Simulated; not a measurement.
# Al2O3 (Corundum, R-3c): from the cell to its phonons, part 2 of 3

How does Al2O3 (Corundum, R-3c) vibrate, and is this structure a minimum?

DFT PBE, scalar-relativistic, plane waves, PAW; PAW set soft_1.

So far. Step 3 (Tight relaxation): The largest force component left is 0.39 meV/Å and the pressure is 0.007 GPa, within the tolerances set. The cell now holds 8.76 Å³/atom. The relaxed cell has a = 4.808, c = 13.121 Å (conventional setting).

**4. Modes at Γ**

The zone centre comes first: it holds the modes that light can see, as far as symmetry allows. The response to a homogeneous field gives the Born charges and the dielectric tensor.

Input file input.yaml:

```yaml
crystal:
  lattice:
    - [2.4039957392, 1.3879475871, 4.3738271545]
    - [-2.4039957392, 1.3879475871, 4.3738271545]
    - [0.0, -2.7758951743, 4.3738271545]
  atoms:
    - { symbol: Al, position: [0.3521250386, 0.3521250386, 0.3521250386] }
    - { symbol: Al, position: [0.1478749614, 0.1478749614, 0.1478749614] }
    - { symbol: Al, position: [0.6478749614, 0.6478749614, 0.6478749614] }
    - { symbol: Al, position: [0.8521250386, 0.8521250386, 0.8521250386] }
    - { symbol: O, position: [0.5561570197, 0.9438429803, 0.25] }
    - { symbol: O, position: [0.25, 0.5561570197, 0.9438429803] }
    - { symbol: O, position: [0.9438429803, 0.25, 0.5561570197] }
    - { symbol: O, position: [0.4438429803, 0.0561570197, 0.75] }
    - { symbol: O, position: [0.75, 0.4438429803, 0.0561570197] }
    - { symbol: O, position: [0.0561570197, 0.75, 0.4438429803] }
kpoints:
  mp_grid: { grid: [6, 6, 6] }
hamiltonian:
  xc: pbe
  pseudopotentials: { kind: paw, paw: { folder: soft_1 } }
scf:
  occupations: { method: fixed }
output:
  eigenvalues: true
phonons:
  method: dfpt
  dielectric: true
  rigid_motions: translations
```

The run is started by

```bash
$ dft run input.yaml --threads 4 --pin off --max-ram 15360MiB --backend cpu --events-out ev --progress --plain --runs-dir out
```

Numbers of over 12 decimals in the logs are rounded to 6 here.

Log:

```text
[...]
Crystal: 10 atoms, lattice volume = 87.563 Å³
Basis set: ecut = 420 eV, 1707 PW (Γ), exchange–correlation on 72×72×72 points (8 copies of the dense FFT grid, shifted against one another)
Bands: 34, of which v1, the nominal top of the filled ones, is band 24 counted from 1 (23 counted from 0)
Symmetry: 12 space group operations
k-points: 112 of 216 (irreducible under 1 space group operation, time reversal used)
[...]
SCF iter   1: F=—  HF=-5573.191705 eV  |F-HF|=—  |Δ(HF+E_count)|=         —  Δρ=1.27e-1  dr2=1.34e1  ethr=3.10e-3  ⟨swp⟩=5.0  Hψ=14365  notcnv=0  defer=771
[...]
SCF iter   9: F=-5569.657133 eV  HF=-5569.657133 eV  |F-HF|=1.18e-11  |Δ(HF+E_count)|=  7.51e-10  Δρ=1.63e-7  dr2=1.87e-11  ethr=1.00e-12  ⟨swp⟩=15.8  Hψ=27560  notcnv=0
SCF 1 converged in 9 iterations: F = -5569.657133 eV  dr2 = 1.87e-11
[...]
NSCF: frozen V_eff on 6 k-points
DFPT response loops at Γ: preconditioner auto → none (the input reference at scf.mixing.eps_inf says where Resta's filter doesn't serve); β = 0.50; Broyden in place of MSR1
SCF converged after 9 iterations
Free energy (F): -5569.657133 eV
[...]
Internal energy: -5569.657133 eV  (E = F + TS)
E sigma→0 (E₀):  -5569.657133 eV
Fermi energy:    7.326602 eV
[...]
--- Band table (eV; the first three rows and the last of 112) ---
  k-point 0: bands = [... 20 lower, 6.8665, 7.2955, 7.2955, 7.3266, 13.1860, 16.2615, 17.7283, 18.6245, ... 6 higher]
  k-point 1: bands = [... 20 lower, 6.6828, 7.0010, 7.2593, 7.2838, 13.8211, 16.7544, 17.3332, 18.2939, ... 6 higher]
  k-point 2: bands = [... 20 lower, 6.5245, 6.8107, 7.1208, 7.1588, 15.1377, 16.8610, 17.2345, 17.5340, ... 6 higher]
  k-point 111: bands = [... 20 lower, 6.9747, 6.9747, 6.9747, 6.9747, 15.6927, 15.6927, 18.2075, 18.2075, ... 6 higher]
--- Phonons (Γ-DFPT): 5 representative perturbations + reference, on 112 of 216 k-points (Σ response iterations 15) ---
  k mesh reduced under 1 symmetry operation, with k and −k counted as one. Each operation leaves every solved perturbation unchanged. A smaller set is not considered because the run solves the response to a homogeneous field
  ASR residual: 3.079e-5 → 0.000e0 eV/Å²; symmetrization residual: 3.452e-5 eV/Å²
  ASR residual per site (eV/Å²): 1.20e-5 1.20e-5 1.20e-5 1.20e-5 3.08e-5 2.62e-5 2.62e-5 3.08e-5 2.62e-5 2.62e-5
  Γ frequencies (cm⁻¹): 0.00 0.00 0.00 285.20 358.54 358.54 363.43 363.43 373.72 394.82 406.14 406.14 414.83 414.83 425.07 425.07 511.09 537.80 537.80 550.42 550.68 550.68 577.57 601.97 601.97 610.25 663.89 713.63 713.63 718.63
  ε∞ (high-frequency dielectric tensor):
        3.284603     0.000000     0.000000
        0.000000     3.284603     0.000000
        0.000000     0.000000     3.250698
  ε⁰ (static dielectric tensor: ions relaxed, cell fixed):
       10.134692     0.000000     0.000000
        0.000000    10.134692    -0.000000
        0.000000    -0.000000    12.499834
  ε⁰ − ε∞ (ionic part):
        6.850089     0.000000     0.000000
        0.000000     6.850089    -0.000000
        0.000000    -0.000000     9.249136
  softest optical mode at Γ: 285.20 cm⁻¹; the repairs (sum rule, projections) moved no ω² at Γ by more than (4.30 cm⁻¹)²
  Born effective charges Z* (e; rows j = field, columns β = displacement):
    site 0:
         2.99565   -0.03528   -0.00000
         0.03528    2.99565    0.00000
         0.00000    0.00000    2.96456
    site 1:
         2.99565    0.03528    0.00000
        -0.03528    2.99565    0.00000
        -0.00000    0.00000    2.96456
    site 2:
         2.99565   -0.03528   -0.00000
         0.03528    2.99565    0.00000
         0.00000    0.00000    2.96456
    site 3:
         2.99565    0.03528    0.00000
        -0.03528    2.99565    0.00000
        -0.00000    0.00000    2.96456
    site 4:
        -2.09854    0.00000    0.00000
        -0.00000   -1.89566    0.27757
        -0.00000    0.37409   -1.97637
    site 5:
        -1.94638    0.08785   -0.24038
         0.08785   -2.04782   -0.13878
        -0.32398   -0.18705   -1.97637
    site 6:
        -1.94638   -0.08785    0.24038
        -0.08785   -2.04782   -0.13878
         0.32398   -0.18705   -1.97637
    site 7:
        -2.09854    0.00000    0.00000
        -0.00000   -1.89566    0.27757
        -0.00000    0.37409   -1.97637
    site 8:
        -1.94638    0.08785   -0.24038
         0.08785   -2.04782   -0.13878
        -0.32398   -0.18705   -1.97637
    site 9:
        -1.94638   -0.08785    0.24038
        -0.08785   -2.04782   -0.13878
         0.32398   -0.18705   -1.97637
  Z* charge neutrality: 2.041e-5 e pre-enforcement
  k-mesh period / interband length: 28.8 Å / 1.29 Å = 22.38 at k = (0.0000, 0.0000, 0.0000), direct gap 5.859 eV — 14 or more, which is no proof of convergence
  optical modes at Γ without the LO–TO term, one row a degenerate level:
      ω (cm⁻¹)  modes    IR ((D/Å)²/amu)
        285.20      1             0.0000
[...]
optical modes at Γ + LO–TO along q̂ = [1.0000, 0.0000, 0.0000]:
      ω (cm⁻¹)  modes    IR ((D/Å)²/amu)
[...]
optical modes at Γ + LO–TO along q̂ = [0.0000, 1.0000, 0.0000]:
      ω (cm⁻¹)  modes    IR ((D/Å)²/amu)
[...]
optical modes at Γ + LO–TO along q̂ = [0.0000, 0.0000, 1.0000]:
      ω (cm⁻¹)  modes    IR ((D/Å)²/amu)
[...]
425.07      2             0.0000
        483.30      1             1.8781
        511.09      1             0.0000
        537.80      2            80.5049
        550.68      2             0.0000
        577.57      1             0.0000
        601.97      2             5.0142
        610.25      1             0.0000
        663.89      1             0.0000
        713.63      2             0.0000
        718.63      1             0.0000
        834.62      1            63.1873
```

Elapsed: 85 s, on 4 threads of Arm Neoverse V1, shared host; peak memory 1.5 GiB; 5.4 min of CPU time.

In the SCF lines HF is the Harris–Foulkes energy and dr2 the Hartree energy of the density residual, in eV; the loop may stop once dr2 is under the threshold and the program's other checks hold. Hψ counts applications of the Hamiltonian.

This step gave:

* sum-rule residual before enforcement: 3.08e-5 eV/Å²
* miss of the charge sum rule: 2.04e-5 e
* point group: -3m
* highest optical mode at the zone centre (no LO-TO term): 718.6 cm⁻¹
* lowest optical zone-centre mode: 285.2 cm⁻¹
* mean high-frequency dielectric constant: 3.273
* largest Born charge (third of the trace): 2.985 e
* mean static dielectric constant: 10.92
* top of the zone-centre spectrum with the field: 862.7 cm⁻¹

Without the LO-TO term. Patterns of degenerate modes are one choice out of their space. The modes at Γ (shares of kinetic energy by element, %):

```
mode  frequency (cm⁻¹)  symmetry  Al %  O %
   1               0.0  acoustic    53   47
   2               0.0  acoustic    53   47
   3               0.0  acoustic    53   47
   4             285.2       A2g    98    2
   5             358.5        Eg     3   97
   6             358.5        Eg     3   97
   7             363.4        Eu    73   27
   8             363.4        Eu    73   27
   9             373.7       A2u    37   63
  10             394.8       A1g    98    2
  11             406.1        Eg    44   56
  12             406.1        Eg    44   56
  13             414.8        Eu    41   59
  14             414.8        Eu    41   59
  15             425.1        Eg    68   32
  16             425.1        Eg    68   32
  17             511.1       A2g     1   99
  18             537.8        Eu    28   72
  19             537.8        Eu    28   72
  20             550.4       A2u    10   90
  21             550.7        Eg    81   19
  22             550.7        Eg    81   19
  23             577.6       A1u    84   16
  24             602.0        Eu     6   94
  25             602.0        Eu     6   94
  26             610.2       A1g     2   98
  27             663.9       A1u    16   84
  28             713.6        Eg     4   96
  29             713.6        Eg     4   96
  30             718.6       A2g     2   98
```

Displacements in mode 4 (285.2 cm⁻¹), the largest set to 1:
```
Al1  0.00  0.00  1.00
Al2  0.00  0.00  1.00
Al3  0.00  0.00 -1.00
Al4  0.00  0.00 -1.00
O5   0.00  0.15 -0.06
O6  -0.13 -0.07 -0.06
O7   0.13 -0.07 -0.06
O8   0.00 -0.15  0.06
O9   0.13  0.07  0.06
O10 -0.13  0.07  0.06
```

Displacements in mode 24 (602.0 cm⁻¹), the largest set to 1:
```
Al1 -0.01 -0.22  0.00
Al2 -0.22  0.03  0.00
Al3 -0.01 -0.22  0.00
Al4 -0.22  0.03  0.00
O5  -0.58  0.71  0.00
O6   1.00  0.41 -0.01
O7  -0.05 -0.80  0.00
O8  -0.58  0.71  0.00
O9   1.00  0.41 -0.01
O10 -0.05 -0.80  0.00
```

Optical modes at the zone centre, without and with the macroscopic field of the longitudinal modes; each column is sorted by frequency, so a row need not hold one and the same mode. Modes with and without the field, by row:

```
rank among optical modes  no field (cm⁻¹)  q along (1, 0, 0) (cm⁻¹)  q along (0, 0, 1) (cm⁻¹)
                       1            285.2                     285.2                     285.2
                       2            358.5                     358.5                     358.5
                       3            358.5                     358.5                     358.5
                       4            363.4                     363.4                     363.4
                       5            363.4                     365.2                     363.4
                       6            373.7                     373.7                     394.8
                       7            394.8                     394.8                     406.1
                       8            406.1                     406.1                     406.1
                       9            406.1                     406.1                     414.8
                      10            414.8                     414.8                     414.8
                      11            414.8                     425.1                     425.1
                      12            425.1                     425.1                     425.1
                      13            425.1                     454.7                     483.3
                      14            511.1                     511.1                     511.1
                      15            537.8                     537.8                     537.8
                      16            537.8                     550.4                     537.8
                      17            550.4                     550.7                     550.7
                      18            550.7                     550.7                     550.7
                      19            550.7                     577.6                     577.6
                      20            577.6                     598.3                       602
                      21              602                       602                       602
                      22              602                     610.2                     610.2
                      23            610.2                     663.9                     663.9
                      24            663.9                     713.6                     713.6
                      25            713.6                     713.6                     713.6
                      26            713.6                     718.6                     718.6
                      27            718.6                     862.7                     834.6
```

Born charge (rows field, columns displacement) (e), principal values of the symmetric part by kind of site:

```
atom  atoms with these values    low  middle   high   mean
 Al1                        4   2.96    3.00   3.00   2.99
  O5                        6  -2.26   -2.10  -1.61  -1.99
```

In full for O5:

```
-2.10  0.00  0.00
 0.00 -1.90  0.28
 0.00  0.37 -1.98
```

High-frequency dielectric tensor:

```
3.28 0.00 0.00
0.00 3.28 0.00
0.00 0.00 3.25
```

Static dielectric tensor (ions relaxed, fixed cell):

```
10.13  0.00  0.00
 0.00 10.13  0.00
 0.00  0.00 12.50
```

Transverse modes. Infrared lines, with heights relative to the strongest:

```
position (cm⁻¹)  relative intensity
            285                 0.0
            358                 0.0
            363                 3.2
            374                  53
            395                 0.0
            406                 0.0
            415                  54
            425                 0.0
            511                 0.0
            538                 100
            550                  28
            551                 0.0
            578                 0.0
            602                 6.2
            610                 0.0
            664                 0.0
            714                 0.0
            719                 0.0
```

Before it was imposed, the acoustic sum rule was missed by 3.1e-5 eV/Å² and the charge sum rule by 2.0e-5 e. Small misses are needed for a sound result but don't prove that mesh and cutoff are converged. The lowest optical mode is real, 285 cm⁻¹.

[end of part 2 of 3]

[Logs are printed without paths, hosts, clocks, repeated set-up lines and the standing remarks that a program may print on its own settings, such as how far it seeks lower states.]

[Hosts, paths, dates, database ids (printed as entryN), source tags and the programs' standing remarks are cut or masked in the printed files.]
